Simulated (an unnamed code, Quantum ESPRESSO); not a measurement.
# AlN (P6_3mc): modes at Γ and the response to a field

Wanted: the vibrations of AlN (P6_3mc) at Γ, by two programs.

Program: Quantum ESPRESSO 7.5. Level of theory: DFT PBE, scalar-relativistic, plane waves, GBRV ultrasoft pseudopotentials. Results are calculated unless marked as measured.

The experiments to compare with:

“Electronic structure and chemical bonding anisotropy investigation of wurtzite AlN” (2011, arxiv:1112.6088) quotes from earlier work for AlN, wurtzite (literature value): lattice constant a (a lattice parameter, reported experimental value) 3.111 Å [Literature experimental value cited in the paper's theory part].

For AlN, wurtzite (20 um thick crystal grown on sapphire by vapor phase epitaxy, 300 K), “Bond-bending modes and stability of tetrahedral semiconductors under high pressure: a puzzle of AlN” (2003, arxiv:cond-mat/0301045) gives, by Raman, backscattering, 514.5 nm: Raman mode (E2(low), bond-bending E2^1) 249 cm⁻¹; Raman mode (A1(TO)) 610 cm⁻¹; Raman mode (E2(high), E2^2) 657 cm⁻¹; Raman mode (E1(TO)) 669 cm⁻¹.

Most raw output is cut from this account.

The database entry behind the starting cell differs from later determinations by our own check (inner coordinate u about 0.002 short), so it need not match the best structure at ambient conditions.

## 1. The structure

The structure is hexagonal, space group P6_3mc (No. 186). The conventional cell has a = 3.113 Å, b = 3.113 Å, c = 4.981 Å, α = 90.00°, β = 90.00°, γ = 120.00°. Nearest to Al lie 4 N at 1.89 Å. Nearest to N lie 4 Al at 1.89 Å. Farther neighbours and most contacts between anions are not listed.

## 2. A probe with smearing

A cheap run with smearing and empty bands tells whether the crystal has a gap, which decides between fixed occupations and smearing later on.

Input file probe.in:

```
 &control
    calculation='scf',
    prefix='x',
    outdir='./tmp',
    pseudo_dir='./pseudo',
    tprnfor=.true.,
    tstress=.true.,
    verbosity='high',
 /
 &system
    ibrav=4,
    celldm(1)=5.88271743,
    celldm(3)=1.60006425,
    nat=4,
    ntyp=2,
    ecutwfc=45.0,
    ecutrho=270.0,
    occupations='smearing',
    smearing='gaussian',
    degauss=0.01,
 /
 &electrons
    conv_thr=1.0d-07,
    mixing_beta=0.7,
    electron_maxstep=100,
 /
ATOMIC_SPECIES
 Al     26.9815  Al.upf
 N      14.0070  N.upf
ATOMIC_POSITIONS crystal
 Al     0.333333330   0.666666670   0.000000000
 Al     0.666666670   0.333333330   0.500000000
 N      0.333333330   0.666666670   0.380000000
 N      0.666666670   0.333333330   0.880000000
K_POINTS automatic
 6 6 4 0 0 0
```

Started as:

```console
OMP_NUM_THREADS=1 mpirun -n 4 pw.x -nk 4 -in probe.in > probe.out
```

This step gave:

```yaml
volume_per_atom: 10.45 Å³
pressure: 4.229 GPa
gap_on_the_k_mesh: 4.202 eV
```

A gap of 4.2 eV opens on this mesh, so the crystal is taken as an insulator; the start stands at 4.2 GPa.

## 3. Relaxing the cell and atoms

The harmonic expansion starts where the forces on the atoms vanish, and stress shifts the frequencies, so cell and atoms are relaxed with tight thresholds.

Input file relax.in:

```
 &control
    calculation='vc-relax',
    prefix='x',
    outdir='./tmp',
    pseudo_dir='./pseudo',
    tprnfor=.true.,
    tstress=.true.,
    forc_conv_thr=2.0d-05,
    etot_conv_thr=1.0d-07,
    nstep=40,
 /
 &system
    ibrav=4,
    celldm(1)=5.88271743,
    celldm(3)=1.60006425,
    nat=4,
    ntyp=2,
    ecutwfc=45.0,
    ecutrho=270.0,
    occupations='fixed',
    nbnd=10,
 /
 &electrons
    conv_thr=1.0d-11,
    mixing_beta=0.7,
    electron_maxstep=100,
 /
 &ions
 /
 &cell
    press_conv_thr=0.1,
 /
ATOMIC_SPECIES
 Al     26.9815  Al.upf
 N      14.0070  N.upf
ATOMIC_POSITIONS crystal
 Al     0.333333330   0.666666670   0.000000000
 Al     0.666666670   0.333333330   0.500000000
 N      0.333333330   0.666666670   0.380000000
 N      0.666666670   0.333333330   0.880000000
K_POINTS automatic
 9 9 4 0 0 0
```

Started as:

```console
OMP_NUM_THREADS=1 mpirun -n 4 pw.x -nk 4 -in relax.in > relax.out
```

Hardware: 4 MPI ranks.

The steps of the relaxation:

| step | energy less that of the first step (eV) | largest force (eV/Å) | pressure (GPa) | volume (Å³) |
| --- | --- | --- | --- | --- |
| 1 | 0.0000 | 0.1267 | 4.24 | 41.80 |
| 2 | -0.0127 | 0.0140 | -0.09 | 42.71 |
| 3 | -0.0127 | 0.0061 | -0.01 | 42.69 |
| 4 | -0.0127 | 0.0022 | 0.01 | 42.69 |
| 5 | -0.0127 | 0.0004 | 0.01 | 42.69 |
| 6 | -0.0127 | 0.0003 | 0.00 | 42.69 |
| 7 | -0.0129 | 0.0003 | -0.01 | 42.69 |

| conventional cell, symmetrised | before | after | change |
| --- | --- | --- | --- |
| a (Å) | 3.113 | 3.132 | +0.6 % |
| b (Å) | 3.113 | 3.132 | +0.6 % |
| c (Å) | 4.981 | 5.025 | +0.9 % |
| volume (Å³/atom) | 10.45 | 10.67 | +2.1 % |

Final coordinates:

```xyz
4
Lattice="3.1322 0.0000 0.0000 -1.5661 2.7125 0.0000 0.0000 0.0000 5.0245" Properties=species:S:1:pos:R:3 pbc="T T T"
Al    0.0000    1.8084   -0.0034
Al    1.5661    0.9042    2.5089
N     0.0000    1.8084    1.9127
N     1.5661    0.9042    4.4250
```

The last row of the table of steps is pw.x's closing run on a basis chosen anew for the final cell, so its energy can jump.

Numbers from this step:

```
volume per atom   : 10.67 Å³
pressure          : -0.009333 GPa
gap on the k-mesh : 4.006 eV
```

The volume changes by +2.1 % from the cell with which this run began.

## 4. Ground state

Perturbation theory inherits every error of the wavefunctions, so the threshold is set near the limit of the arithmetic. With a gap, occupations are fixed, which also allows the response to an electric field.

Input file scf.in:

```
 &control
    calculation='scf',
    prefix='x',
    outdir='./tmp',
    pseudo_dir='./pseudo',
    tprnfor=.true.,
    tstress=.true.,
 /
 &system
    ibrav=4,
    celldm(1)=5.91895373,
    celldm(3)=1.60417248,
    nat=4,
    ntyp=2,
    ecutwfc=45.0,
    ecutrho=270.0,
    occupations='fixed',
    nbnd=10,
 /
 &electrons
    conv_thr=1.0d-12,
    mixing_beta=0.7,
    electron_maxstep=100,
 /
ATOMIC_SPECIES
 Al     26.9815  Al.upf
 N      14.0070  N.upf
ATOMIC_POSITIONS crystal
 Al     0.333333333   0.666666667  -0.000673573
 Al     0.666666667   0.333333333   0.499326427
 N      0.333333333   0.666666667   0.380673573
 N      0.666666667   0.333333333   0.880673573
K_POINTS automatic
 9 9 4 0 0 0
```

Started as:

```console
OMP_NUM_THREADS=1 mpirun -n 4 pw.x -nk 4 -in scf.in > scf.out
```

Hardware: 4 MPI ranks.

The cell stands at -0.0093 GPa, close enough for phonons.

## 5. Linear response at Γ

At q = 0 one unit cell holds all displacements; symmetry groups them into irreducible representations that are solved one by one. The response to a field gives ε∞ and the Born charges, which polar modes need.

Input file ph.in:

```
phonons
 &inputph
    prefix='x',
    outdir='./tmp',
    fildyn='g.dyn',
    tr2_ph=1.0d-18,
    epsil=.true.,
 /
0.000000000 0.000000000 0.000000000
```

Started as:

```console
OMP_NUM_THREADS=1 mpirun -n 4 ph.x -nk 4 -in ph.in > ph.out
```

Hardware: 4 MPI ranks.

Read from the output:

| Property | Result |
| --- | --- |
| miss of the charge sum rule | 0.003980 e |
| largest acoustic frequency at the zone centre before the sum rule | -20.85 cm⁻¹ |
| highest optical zone-centre mode (no LO-TO term) | 705.6 cm⁻¹ |
| lowest optical zone-centre mode | 235.8 cm⁻¹ |
| mean high-frequency dielectric constant | 4.563 |
| largest Born charge in size (third of the trace) | 2.588 e |

Born charge (rows field, columns displacement), before the sum rule (e), principal values of the symmetric part by kind of site:

| atom | atoms with these values | low | middle | high | mean |
| --- | --- | --- | --- | --- | --- |
| Al1 | 2 | 2.53 | 2.53 | 2.69 | 2.59 |
| N3 | 2 | -2.69 | -2.54 | -2.54 | -2.59 |

In full for Al1:

```
2.53 0.00 0.00
0.00 2.53 0.00
0.00 0.00 2.69
```

High-frequency dielectric tensor:

```
4.49 0.00 0.00
0.00 4.49 0.00
0.00 0.00 4.71
```

The acoustic modes at Γ come out as far as 20.9 cm⁻¹ from zero, where they should vanish, a sizeable error of basis and grid; the Born charges miss their sum rule by 0.0040 e, which is good.

## 6. Modes with the sum rule

A rigid shift of the crystal must cost nothing, but grids and finite bases break this; the acoustic sum rule is imposed before the matrix is diagonalised again. With Born charges the intensities follow, and the static dielectric tensor.

Input file dynmat.in:

```
 &input
    fildyn='g.dyn',
    asr='simple',
    fileig='dynmat.eig',
    lperm=.true.,
 /
```

Started as:

```console
dynmat.x -in dynmat.in > dynmat.out
```

Numbers from this step:

```
highest optical zone-centre mode (no LO-TO term) : 705.9 cm⁻¹
mean static dielectric constant                  : 8.811
```

Unit eigenvectors of the mass-weighted matrix after the sum rule; no LO-TO term. The modes at Γ (shares of kinetic energy by element, %):

| mode | frequency (cm⁻¹) | symmetry | Al % | N % |
| --- | --- | --- | --- | --- |
| 1 | 0.0 | acoustic | 66 | 34 |
| 2 | 0.0 | acoustic | 66 | 34 |
| 3 | 0.0 | acoustic | 66 | 34 |
| 4 | 235.8 | E2 | 71 | 29 |
| 5 | 235.8 | E2 | 71 | 29 |
| 6 | 536.3 | B1 | 100 | 0 |
| 7 | 595.5 | A1 | 34 | 66 |
| 8 | 636.0 | E2 | 29 | 71 |
| 9 | 636.0 | E2 | 29 | 71 |
| 10 | 648.6 | E1 | 34 | 66 |
| 11 | 648.6 | E1 | 34 | 66 |
| 12 | 705.9 | B1 | 0 | 100 |

Displacements in mode 4 (235.8 cm⁻¹), the largest set to 1:
```
Al1  1.00 -0.11  0.00
Al2 -1.00  0.11  0.00
N3  -0.89  0.10  0.00
N4   0.89 -0.10  0.00
```

Displacements in mode 9 (636.0 cm⁻¹), the largest set to 1:
```
Al1  0.46 -0.33  0.00
Al2 -0.46  0.33  0.00
N3   1.00 -0.72  0.00
N4  -1.00  0.72  0.00
```

Degenerate modes summed, no LO-TO term. Lines of the infrared spectrum (strongest = 100):

| position (cm⁻¹) | lines merged | label | IR intensity, relative |
| --- | --- | --- | --- |
| 236 | 2 | E2 | 0.0 |
| 536 | 1 | B1 | 0.0 |
| 596 | 1 | A1 | 56 |
| 636 | 2 | E2 | 0.0 |
| 649 | 2 | E1 | 100 |
| 706 | 1 | B1 | 0.0 |

Static dielectric tensor (ions relaxed, fixed cell):

```
8.31 0.00 0.00
0.00 8.31 0.00
0.00 0.00 9.81
```

The rule also moves an optical mode by 0.4 cm⁻¹.

## 7. Sum rules set otherwise (asr no)

Without the rule the raw error of the acoustic modes shows.

Input file dynmat.in:

```
 &input
    fildyn='g.dyn',
    asr='no',
    fileig='dynmat.eig',
    lperm=.true.,
 /
```

Started as:

```console
dynmat.x -in dynmat.in > dynmat.out
```

Numbers from this step:

```yaml
highest_optical_zone_centre_mode_no_lo_to_term: 705.6 cm⁻¹
mean_static_dielectric_constant: 8.814
```

Zone-centre frequencies as printed; negative means imaginary. Modes:

| mode | frequency (cm⁻¹) |
| --- | --- |
| 1 | -20.85 |
| 2 | 3.15 |
| 3 | 3.15 |
| 4 | 235.8 |
| 5 | 235.8 |
| 6 | 535.9 |
| 7 | 595.1 |
| 8 | 636 |
| 9 | 636 |
| 10 | 648.6 |
| 11 | 648.6 |
| 12 | 705.6 |

Against the first rule no mode moves by more than 20.9 cm⁻¹.

## 8. Sum rules set otherwise (asr crystal)

The rule can be imposed in more than one way; the choices should agree where the raw error is small.

Input file dynmat.in:

```
 &input
    fildyn='g.dyn',
    asr='crystal',
    fileig='dynmat.eig',
    lperm=.true.,
 /
```

Started as:

```console
dynmat.x -in dynmat.in > dynmat.out
```

Numbers from this step:

| Item | Value |
| --- | --- |
| mean static dielectric constant | 8.813 |

Zone-centre frequencies as printed; negative means imaginary. Modes:

| mode | frequency (cm⁻¹) |
| --- | --- |
| 1 | 0 |
| 2 | 0 |
| 3 | 0 |
| 4 | 235.8 |
| 5 | 235.8 |
| 6 | 535.9 |
| 7 | 595.1 |
| 8 | 636 |
| 9 | 636 |
| 10 | 648.6 |
| 11 | 648.6 |
| 12 | 705.6 |

Against the first rule no mode moves by more than 0.5 cm⁻¹.

## 9. Modes along a direction of q (1 0 0)

A longitudinal polar mode sets up a macroscopic field that stiffens it; the term hangs on the direction from which q goes to zero.

Input file dynmat.in:

```
 &input
    fildyn='g.dyn',
    asr='simple',
    fileig='dynmat.eig',
    q(1)=1.0,
    q(2)=0.0,
    q(3)=0.0,
 /
```

Started as:

```console
dynmat.x -in dynmat.in > dynmat.out
```

Hardware: 1 thread.

Read from the output:

```yaml
highest_mode_moved_by_the_lo_to_term: 882.3 cm⁻¹
```

Zone-centre frequencies as printed; negative means imaginary. Modes:

| mode | frequency (cm⁻¹) |
| --- | --- |
| 1 | 0 |
| 2 | 0 |
| 3 | 0 |
| 4 | 235.8 |
| 5 | 235.8 |
| 6 | 536.3 |
| 7 | 595.5 |
| 8 | 636 |
| 9 | 636 |
| 10 | 648.6 |
| 11 | 705.9 |
| 12 | 882.3 |

The field moves one mode, from 649 to 882 cm⁻¹; the others stay.

## 10. Modes along a direction of q (0 0 1)

Input file dynmat.in:

```
 &input
    fildyn='g.dyn',
    asr='simple',
    fileig='dynmat.eig',
    q(1)=0.0,
    q(2)=0.0,
    q(3)=1.0,
 /
```

Started as:

```console
dynmat.x -in dynmat.in > dynmat.out
```

Read from the output:

- highest mode moved by the LO-TO term: 859.8 cm⁻¹

Zone-centre frequencies as printed; negative means imaginary. Modes:

| mode | frequency (cm⁻¹) |
| --- | --- |
| 1 | 0 |
| 2 | 0 |
| 3 | 0 |
| 4 | 235.8 |
| 5 | 235.8 |
| 6 | 536.3 |
| 7 | 636 |
| 8 | 636 |
| 9 | 648.6 |
| 10 | 648.6 |
| 11 | 705.9 |
| 12 | 859.8 |

The field moves one mode, from 596 to 860 cm⁻¹; the others stay.

## 11. Modes along a direction of q (1 1 1)

Input file dynmat.in:

```
 &input
    fildyn='g.dyn',
    asr='simple',
    fileig='dynmat.eig',
    q(1)=1.0,
    q(2)=1.0,
    q(3)=1.0,
 /
```

Started as:

```console
dynmat.x -in dynmat.in > dynmat.out
```

This step gave:

| Quantity | Value |
| --- | --- |
| highest mode moved by the LO-TO term | 875.5 cm⁻¹ |

Zone-centre frequencies as printed; negative means imaginary. Modes:

| mode | frequency (cm⁻¹) |
| --- | --- |
| 1 | 0 |
| 2 | 0 |
| 3 | 0 |
| 4 | 235.8 |
| 5 | 235.8 |
| 6 | 536.3 |
| 7 | 613.1 |
| 8 | 636 |
| 9 | 636 |
| 10 | 648.6 |
| 11 | 705.9 |
| 12 | 875.5 |

The field moves 2 modes; the highest of them now lies at 876 cm⁻¹, where the highest that moved away lay at 649.

## 12. Cross-check with the unnamed code

The same cell goes through another code, with its own cutoff. It uses its own PAW datasets, so the potentials differ. Its k mesh is centred on Γ.

This step: DFT PBE, scalar-relativistic, plane waves, PAW (unnamed code).

Input file input.yaml:

```yaml
crystal:
  lattice:
    - [3.1321754261, 0.0, 0.0]
    - [-1.5660877138, 2.7125434877, 0.0]
    - [0.0, 0.0, 5.0245496105]
  atoms:
    - { symbol: Al, position: [0.3333333333, 0.6666666667, -0.0006735727] }
    - { symbol: Al, position: [0.6666666667, 0.3333333333, 0.4993264273] }
    - { symbol: "N", position: [0.3333333333, 0.6666666667, 0.3806735727] }
    - { symbol: "N", position: [0.6666666667, 0.3333333333, 0.8806735727] }
kpoints:
  mp_grid: { grid: [9, 9, 4] }
hamiltonian:
  xc: pbe
scf:
  occupations: { method: fixed }
output:
  eigenvalues: true
phonons:
  method: dfpt
  dielectric: true
  rigid_motions: translations
```

Started as:

```console
dft run input.yaml --threads 4 --pin off --max-ram 8192MiB --backend cpu --events-out ev --progress --plain --runs-dir out
```

Run time: 6.2 s. Hardware: 4 threads; peak memory 0.59 GiB; 21 s of CPU time.

Numbers from this step:

```
gap on the k-mesh                                : 4.016 eV
sum-rule residual before enforcement             : 0.001540 eV/Å²
miss of the charge sum rule                      : 0.001503 e
estimated error of the dielectric tensor         : 0.01598
estimated error of the Born charges              : 0.01245 e
highest optical zone-centre mode (no LO-TO term) : 702.8 cm⁻¹
lowest optical zone-centre mode                  : 236.4 cm⁻¹
mean high-frequency dielectric constant          : 4.555
largest Born charge in size (third of the trace) : 2.582 e
mean static dielectric constant                  : 8.833
highest mode moved by the LO-TO term             : 879.4 cm⁻¹
```

Transverse modes. Infrared lines, with heights relative to the strongest:

| position (cm⁻¹) | label | IR intensity ((D/Å)²/amu), degenerate modes summed, relative |
| --- | --- | --- |
| 236 | E2 | 0.0 |
| 534 | B1 | 0.0 |
| 592 | A1 | 56 |
| 632 | E2 | 0.0 |
| 645 | E1 | 100 |
| 703 | B1 | 0.0 |

The log warns that the force constants on this k mesh are to be taken as unconverged.

## 13. Side by side: QE GBRV and the unnamed code, PAW

Numbers from this step:

```yaml
root_mean_square_difference: 2.92 cm⁻¹
largest_difference: 3.76 cm⁻¹
```

Frequencies side by side, by row:

| q (reciprocal lattice) | mode | QE GBRV (cm⁻¹) | unnamed code, PAW (cm⁻¹) |
| --- | --- | --- | --- |
| 0 0 0 | 1 | 0 | 0 |
| 0 0 0 | 2 | 0 | 0 |
| 0 0 0 | 3 | 0 | 0 |
| 0 0 0 | 4 | 235.8 | 236.4 |
| 0 0 0 | 5 | 235.8 | 236.4 |
| 0 0 0 | 6 | 536.3 | 534.4 |
| 0 0 0 | 7 | 595.5 | 592 |
| 0 0 0 | 8 | 636 | 632.2 |
| 0 0 0 | 9 | 636 | 632.2 |
| 0 0 0 | 10 | 648.6 | 645.3 |
| 0 0 0 | 11 | 648.6 | 645.3 |
| 0 0 0 | 12 | 705.9 | 702.8 |

The two runs side by side. Further quantities:

| quantity | QE GBRV | unnamed code, PAW |
| --- | --- | --- |
| mean ε∞ | 4.563 | 4.555 |
| largest Born charge in size (e; the first before, the second after the charge sum rule) | 2.588 | 2.582 |

At the zone centre the largest difference (acoustic modes at Γ apart) is 0.5 % of the highest mode.

## 14. What came out

| Item | Value |
| --- | --- |
| space group after relaxation | P6_3mc |
| volume per atom | 10.7 Å³ |
| gap on the k-mesh | 4.01 eV |
| highest optical zone-centre mode (no LO-TO term) | 705.9 cm⁻¹ |
| lowest optical zone-centre mode | 235.8 cm⁻¹ |
| highest mode moved by the LO-TO term | 882.3 cm⁻¹ |
| mean high-frequency dielectric constant | 4.56 |
| largest Born charge in size (third of the trace) | 2.59 e |
| mean static dielectric constant | 8.81 |
| imaginary optical modes at the zone centre (no q mesh in this session) | none |
| largest difference from the unnamed code, PAW | 3.76 cm⁻¹ |

At the PBE level the optical modes of AlN (P6_3mc) at the zone centre (no LO-TO term) run from 236 to 706 cm⁻¹. Along the directions run, the highest mode that the macroscopic field moves lies at 882 cm⁻¹. Lattice motion raises the mean dielectric constant from 4.563 to 8.811. The Born charge of Al is 2.586 e against a formal charge of +3, somewhat under it. Of the 9 optical modes, 4 are Raman active alone, 2 are silent and 3 are both infrared and Raman active. QE GBRV and the unnamed code, PAW differ by 2.9 cm⁻¹ in the root mean square and by 3.8 cm⁻¹ at most, 0.5 % of the highest mode compared (acoustic modes at Γ left out); the two use different potentials, and the cell was not relaxed for the second set. These are harmonic frequencies at zero temperature: anharmonic shifts and linewidths and thermal expansion are left out. The unnamed code's log warns that force constants on this k mesh are to be taken as unconverged, an error that the frequencies of both programs share.

Calculation against experiment:

```
                                     quantity  measured  PBE GBRV ultrasoft, Quantum ESPRESSO
                       lattice constant a (Å)     3.111                        3.132 (+0.7 %)
Raman mode, E2(low), bond-bending E2^1 (cm⁻¹)       249                          236 (-5.3 %)
                    Raman mode, A1(TO) (cm⁻¹)       610                          596 (-2.4 %)
            Raman mode, E2(high), E2^2 (cm⁻¹)       657                          636 (-3.2 %)
                    Raman mode, E1(TO) (cm⁻¹)       669                          649 (-3.0 %)
```

Measured values from arxiv:1112.6088 (2011) and arxiv:cond-mat/0301045 (2003).

Verdict: Measured modes were matched to the nearest mode of that symmetry; at PBE GBRV ultrasoft, Quantum ESPRESSO, 4 of them have a partner, and the computed frequencies miss them by 3.5 % on average (mean signed -3.5 %), which is fair agreement. The lattice constant a is off by +0.7 %: good agreement. The grades are ours: good and fair within 0.7 and 1.5 % for the lattice constant a and 3 and 7 % for the Raman mode. For lattice constants and Raman mode the calculation has a static lattice, without zero-point motion or thermal expansion (measured at up to 300 K). As a rule both would widen the computed cell, so the excess over experiment is if anything larger than shown. Limits of convergence are named above.

[Host names and launcher messages were left out of these logs when they were recorded.]

[Logs are printed without paths, hosts, clocks, repeated set-up lines and the standing remarks that a program may print on its own settings, such as how far it seeks lower states.]

[Hosts, paths, dates, database ids (printed as entryN), source tags and the programs' standing remarks are cut or masked in the printed files.]
